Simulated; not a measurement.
## Si3N4 (Fd-3m): band gap by G0W0 on PBE

Aim: the quasiparticle gap of Si3N4 (Fd-3m), starting from PBE.

Program: an electronic-structure code. Level of theory: PBE, then G0W0 on it, plane waves, PAW. Results are calculated unless marked as measured.

**What was measured.**

- Gap 4.3 ± 0.25 eV: gap from soft X-ray absorption and emission edges; soft X-ray absorption and emission spectroscopy; powder (earlier literature measurement) (quoted in “Photoluminescence and electronic transitions in cubic silicon nitride”, 2016, pmc:4698759).

Report form: the programs' logs are mostly left out.

## Step 1: Set-up

The structure is cubic, space group Fd-3m (No. 227). Conventional cell: a = 7.787 Å, b = 7.787 Å, c = 7.787 Å, α = 90.00°, β = 90.00°, γ = 90.00°. Si has 6 N at 1.89 Å nearest. Si has 4 N at 1.79 Å nearest. Nearest to N lie 4 Si at 1.79 to 1.89 Å. Farther neighbours and most contacts between anions are not listed.

As a file:

```xyz
14
Lattice="0.0000 3.8937 3.8937 3.8937 0.0000 3.8937 3.8937 3.8937 0.0000" Properties=species:S:1:pos:R:3 pbc="T T T"
Si    2.9203    2.9203    0.9734
Si    2.9203    0.9734    2.9203
Si    0.9734    2.9203    2.9203
Si    0.9734    0.9734    0.9734
Si    5.8406    5.8406    5.8406
Si    3.8937    3.8937    3.8937
N     2.8624    2.8624    2.8624
N     6.8719    4.8092    4.8092
N     4.8092    4.8092    6.8719
N     4.8092    6.8719    4.8092
N     4.9251    4.9251    2.8624
N     4.9251    2.8624    4.9251
N     6.8719    6.8719    6.8719
N     2.8624    4.9251    4.9251
```

The cell and positions are those that the Materials Project relaxed with its own functionals (PBE, PBE+U or r2SCAN), kept fixed. This is not the form that Si3N4 usually takes at ambient conditions. The default PAW set here is soft_2. Its files were made with PBE.

## Step 2: Bands along the symmetry lines

The cheap functional maps the bands first; the places of the edges decide which points the dearer methods must see.

This step: DFT, PBE, plane waves, PAW.

The input, input.yaml:

```yaml
crystal:
  lattice:
    - [0.0, 3.893718, 3.893718]
    - [3.893718, 0.0, 3.893718]
    - [3.893718, 3.893718, 0.0]
  atoms:
    - { symbol: Si, position: [0.125, 0.125, 0.625] }
    - { symbol: Si, position: [0.125, 0.625, 0.125] }
    - { symbol: Si, position: [0.625, 0.125, 0.125] }
    - { symbol: Si, position: [0.125, 0.125, 0.125] }
    - { symbol: Si, position: [0.75, 0.75, 0.75] }
    - { symbol: Si, position: [0.5, 0.5, 0.5] }
    - { symbol: "N", position: [0.367563, 0.367563, 0.367563] }
    - { symbol: "N", position: [0.352689, 0.882437, 0.882437] }
    - { symbol: "N", position: [0.882437, 0.882437, 0.352689] }
    - { symbol: "N", position: [0.882437, 0.352689, 0.882437] }
    - { symbol: "N", position: [0.367563, 0.367563, 0.897311] }
    - { symbol: "N", position: [0.367563, 0.897311, 0.367563] }
    - { symbol: "N", position: [0.882437, 0.882437, 0.882437] }
    - { symbol: "N", position: [0.897311, 0.367563, 0.367563] }
kpoints:
  mp_grid: { grid: [6, 6, 6] }
  band_path:
    path:
      - [[0.0, 0.0, 0.0], [0.5, 0.0, 0.5], [0.625, 0.25, 0.625]]
      - [[0.375, 0.375, 0.75], [0.0, 0.0, 0.0], [0.5, 0.5, 0.5], [0.5, 0.25, 0.75], [0.5, 0.0, 0.5]]
    npoints: 10
hamiltonian:
  xc: pbe
scf:
  occupations: { method: fermi_dirac, width: 0.02 }
  n_extra_bands: 8
output:
  eigenvalues: true
  forces: true
  stress: true
```

Run with:

```
$ dft run input.yaml --threads 24 --pin off --max-ram 82944MiB --backend cuda --events-out ev --progress --plain --runs-dir out --devices 1 --max-vram 78GiB
```

Elapsed: 1.1 s, on 1 × NVIDIA GB200 (shared by 2 runs) with 24 threads of Arm Neoverse V2, shared host; peak memory 1.1 GiB.

Numbers from this step:

| Quantity | Value |
| --- | --- |
| pressure | 0.1998 GPa |
| filled bands | 32 |
| gap | 3.344 eV |
| valence top at | k = (0.000, 0.167, -0.167) |
| conduction bottom at | Γ |
| least direct gap | 3.385 eV |

The gap is indirect, with the least direct gap 0.04 eV higher.

The electronic bands at the labelled points (eV, zero at the top of the highest nominally filled band):

```tsv
point	band 29	band 30	band 31	band 32	band 33	band 34	band 35	band 36
Γ	-0.16	-0.04	-0.04	-0.04	3.34	3.34	3.34	4.88
halfway	-0.58	-0.56	-0.56	-0.25	4.38	4.94	4.94	5.97
X	-1.10	-1.10	-0.43	-0.43	6.63	6.63	6.95	6.95
halfway	-1.28	-1.16	-0.60	-0.35	6.61	6.65	6.95	6.97
U	-1.45	-1.20	-0.96	-0.22	6.19	6.65	6.92	7.13
jump to K	-1.45	-1.20	-0.96	-0.22	6.19	6.65	6.92	7.13
halfway	-0.76	-0.75	-0.58	0.00	4.53	4.71	4.91	6.30
Γ	-0.16	-0.04	-0.04	-0.04	3.34	3.34	3.34	4.88
halfway	-0.49	-0.44	-0.14	-0.14	4.09	4.34	4.34	5.97
L	-0.47	-0.47	-0.34	-0.34	4.92	5.77	5.77	6.24
halfway	-1.23	-1.13	-0.41	-0.34	5.65	6.24	6.32	6.87
W	-1.05	-1.05	-0.73	-0.73	6.64	6.64	7.15	7.15
halfway	-1.26	-1.26	-0.53	-0.53	6.68	6.68	6.98	6.98
X	-1.10	-1.10	-0.43	-0.43	6.63	6.63	6.95	6.95
```

## Step 3: G0W0 on the 4×4×4 mesh

Now the one-shot GW correction: screening in the RPA, then the self-energy of the levels asked for.

This step: G0W0 on PBE, plane waves, PAW.

input.yaml, the sections that differ from step 2:

```yaml
kpoints:
  mp_grid: { grid: [4, 4, 4] }
scf:
  occupations: { method: fixed }
gw:
  n_empty_bands: 542
  ecut_chi: 160.0
  qp_bands: [v4, c4]
  qp_kpoints: band_edges
  screening: { model: contour_deformation }
# crystal, hamiltonian: as in step 2
# output: removed
```

Wall time 6.4 s (1 × NVIDIA GB200 (shared by 2 runs) with 24 threads); peak memory 2 GiB.

This step gave:

| Quantity | Value |
| --- | --- |
| bands summed | 574 |
| RPA ε∞ on this mesh (eigenvalues) | 5.067, 5.067, 5.067 |
| plane waves in the screening matrix | 537 |
| q-points in the mesh | 64 |
| G0W0 gap on the mesh | 4.716 eV |
| k of the valence top | 0, 0.25, -0.25 |
| k of the conduction bottom | 0, 0, 0 |
| starting gap on the mesh | 3.372 eV |
| Z at the valence top | 0.7993 |
| Z at the conduction bottom | 0.8357 |
| least direct G0W0 gap on the computed points | 4.738 eV |

The gap on the mesh goes from 3.37 eV to 4.72 eV, a correction of +1.34 eV. Between the two edge states, bare exchange in place of the xc potential would open the gap by 8.60 eV, and correlation takes back 7.26 eV. The start differs from the 3.34 eV found before because this mesh misses an edge.

Limits: finite bands, cutoff and mesh. v1 is the top filled band, c1 the lowest empty one. Levels before and after the correction, in eV, zero at the valence-band top of each column:

```tsv
	conduction bottom	valence top
Kohn-Sham	3.37	0.00
G0W0	4.72	0.00
```

```tsv
	level	occupation	energy (eV)
Kohn-Sham	Γ v3-v1	2	-0.012
Kohn-Sham	Γ c1-c3	0	3.372
Kohn-Sham	(0 0.25 -0.25) v3	2	-0.933
Kohn-Sham	(0 0.25 -0.25) v2	2	-0.844
Kohn-Sham	(0 0.25 -0.25) v1	2	0.000
Kohn-Sham	(0 0.25 -0.25) c1	0	5.088
Kohn-Sham	(0 0.25 -0.25) c2	0	5.595
Kohn-Sham	(0 0.25 -0.25) c3	0	5.877
G0W0	Γ v3-v1	2	-0.022
G0W0	Γ c1-c3	0	4.716
G0W0	(0 0.25 -0.25) v3	2	-1.044
G0W0	(0 0.25 -0.25) v2	2	-0.940
G0W0	(0 0.25 -0.25) v1	2	0.000
G0W0	(0 0.25 -0.25) c1	0	6.518
G0W0	(0 0.25 -0.25) c2	0	7.091
G0W0	(0 0.25 -0.25) c3	0	7.343
```

The parts of the quasiparticle energy at the two band edges (eV; QP = start + Σx + Σc − Vxc):

```tsv
run	edge	start	Σx	Σc	Vxc	Z	QP
G0W0	valence top	10.95	-22.34	3.00	-18.55	0.80	10.16
G0W0	conduction bottom	14.32	-8.56	-4.26	-13.37	0.84	14.87
```

The mesh misses an edge: the PBE gap is 3.37 eV on it and 3.34 eV over path and its own mesh together. Taking the shift of +1.34 eV as rigid gives 4.69 eV for the zone.

## Step 4: Outcome

| Quantity | Value |
| --- | --- |
| PBE gap | 3.34 eV, indirect (only 41 meV under the direct gap) |
| G0W0 gap on the mesh | 4.72 eV, from k = (0.000, 0.250, -0.250) to k = Γ |
| G0W0 gap over the zone (rigid shift) | 4.69 eV |
| GW settings | 4×4×4 mesh, 542 empty bands, screening to 160 eV |
| known limits | not at the basis limit |

What this shows: G0W0 changes the gap by +1.34 eV, from 3.37 eV to 4.72 eV on the mesh: the valence edge shifts by −0.79 eV and the conduction edge by +0.55 eV on the run's own scale. Z is 0.80 and 0.84 at the edges, as usual for well-defined quasiparticles. The GW step took 6.4 s, about 5.8 times the 1.1 s of the PBE step. The run is at finite bands, cutoff and mesh; with a second rung (284 bands and 96 eV gave 4.52 eV, 574 bands and 160 eV 4.72 eV), a line in one over the bands estimates the limit at 4.91 eV on this mesh. Against experiment, by G0W0@PBE: the gap of 4.69 eV lies +0.39 eV from the measured 4.3 ± 0.25 eV (electronic, quoted 2016). The step to the limit would move the fundamental gap by +0.19 eV. The calculation has static nuclei and no excitons; a measured gap holds zero-point and thermal motion, which mostly lowers it.

[Paths, hosts, dates, memory and timing lines, banners, echoed tables and standing remarks are left out of the program output.]

[Logs are printed without paths, hosts, clocks, repeated set-up lines and the standing remarks that a program may print on its own settings, such as how far it seeks lower states.]

[Runs of the session that timed out or met a known fault of the program may be left out.]

[Cells called generated may have been cut or substituted from an entry of the Crystallography Open Database or the Materials Project.]

[Hosts, paths, dates, database ids (printed as entryN), source tags and the programs' standing remarks are cut or masked in the printed files.]
